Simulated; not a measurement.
# Calculated records

### The (100) face of CsCl-type ScCd (slab Sc2Cd3): surface electronic structure

The cell holds 5 atoms: 3 Cd and 2 Sc. Cell: a = 3.526 Å, b = 3.526 Å, c = 21.053 Å, α = 90.0°, β = 90.0°, γ = 90.0°. It derives from ScCd. How the cell was made: not stoichiometric; both faces alike.; then relaxed. Regions: L1, 1 atom (1 Cd); L2, 1 atom (1 Sc); L3, 1 atom (1 Cd); rest, 2 atoms (1 Sc and 1 Cd). Vacuum lies along c.

```xyz
5
Lattice="3.5263 0.0000 0.0000 0.0000 3.5263 0.0000 0.0000 0.0000 21.0525" Properties=species:S:1:pos:R:3
Cd    3.5263    3.5263   13.9924
Sc    1.7631    1.7631   12.2964
Cd    3.5263    3.5263   10.5263
Sc    1.7631    1.7631    8.7561
Cd    3.5263    3.5263    7.0601
```

| Property | Result |
| --- | --- |
| method | DFT, PBEsol, plane-wave PAW, default files, scalar-relativistic |
| program | unnamed code |
| settings of one run | cutoff 420 eV, 10×10×1 k-mesh, Fermi-Dirac occupations, smearing width 0.05 eV, photon energies (21.2, 100, 150, 1486.7, 8047.8) eV, gaussian fwhm 0.6 eV, lorentzian fwhm at zero 0.1 eV, lorentzian slope 0.05 eV per eV, sample temperature 300 K, light unpolarised, analyser angle 90 deg from the beam (unpolarised) or the polarisation (linear), emission gaussian fwhm 0.3 eV, emission angle 45 deg from the normal, DOS method Gaussian, spectral half width 0.08 eV, supercell matrix ([1, 0, 0], [0, 1, 0], [0, 0, 1]), primitive lattice ([3.526256, 0.0, 0.0], [0.0, 3.526256, 0.0], [0.0, 0.0, 21.052511]) Å, paw |
| cost | 4 runs, 29 s in all on 4 threads of Intel Xeon at 2.60GHz (Ice Lake), shared host (the runs of this entry) |
| notes | The program’s warnings: gradients without spin orbit and xc potential rough in thin density. Spin–orbit coupling is left out, which matters for the heavy atoms here. |
| work function | 4.14 eV |
| states held at the top | -0.16 eV at M (47 % on each face) |
| Cd 4d centre of the filled part above −10 eV, from the plotted curve, layer 1 | -8.37 eV |
| Cd 4d centre of the filled part above −10 eV, from the plotted curve, layer 3 | -8.44 eV |

The Fermi level of the (100) face of CsCl-type ScCd (slab Sc2Cd3) lies 4.14 eV below the vacuum. 1 level of weight over 0.3 between −3.0 and 2.1 eV at the labelled points keeps to the outer layers (over 36 % in the top region, under 6 % in the middle), as surface states do (in so thin a slab a quantum-well level with a node in the middle can look the same); it lies at -0.16 eV (M).

[Logs are printed without paths, hosts, clocks, repeated set-up lines and the standing remarks that a program may print on its own settings, such as how far it seeks lower states.]

[Hosts, paths, dates, database ids (printed as entryN), source tags and the programs' standing remarks are cut or masked in the printed files.]

[Maps of the electrostatic potential energy from the program leave out the sawtooth potential of an applied field or a dipole correction, so their vacuum need not be flat; work functions include it.]
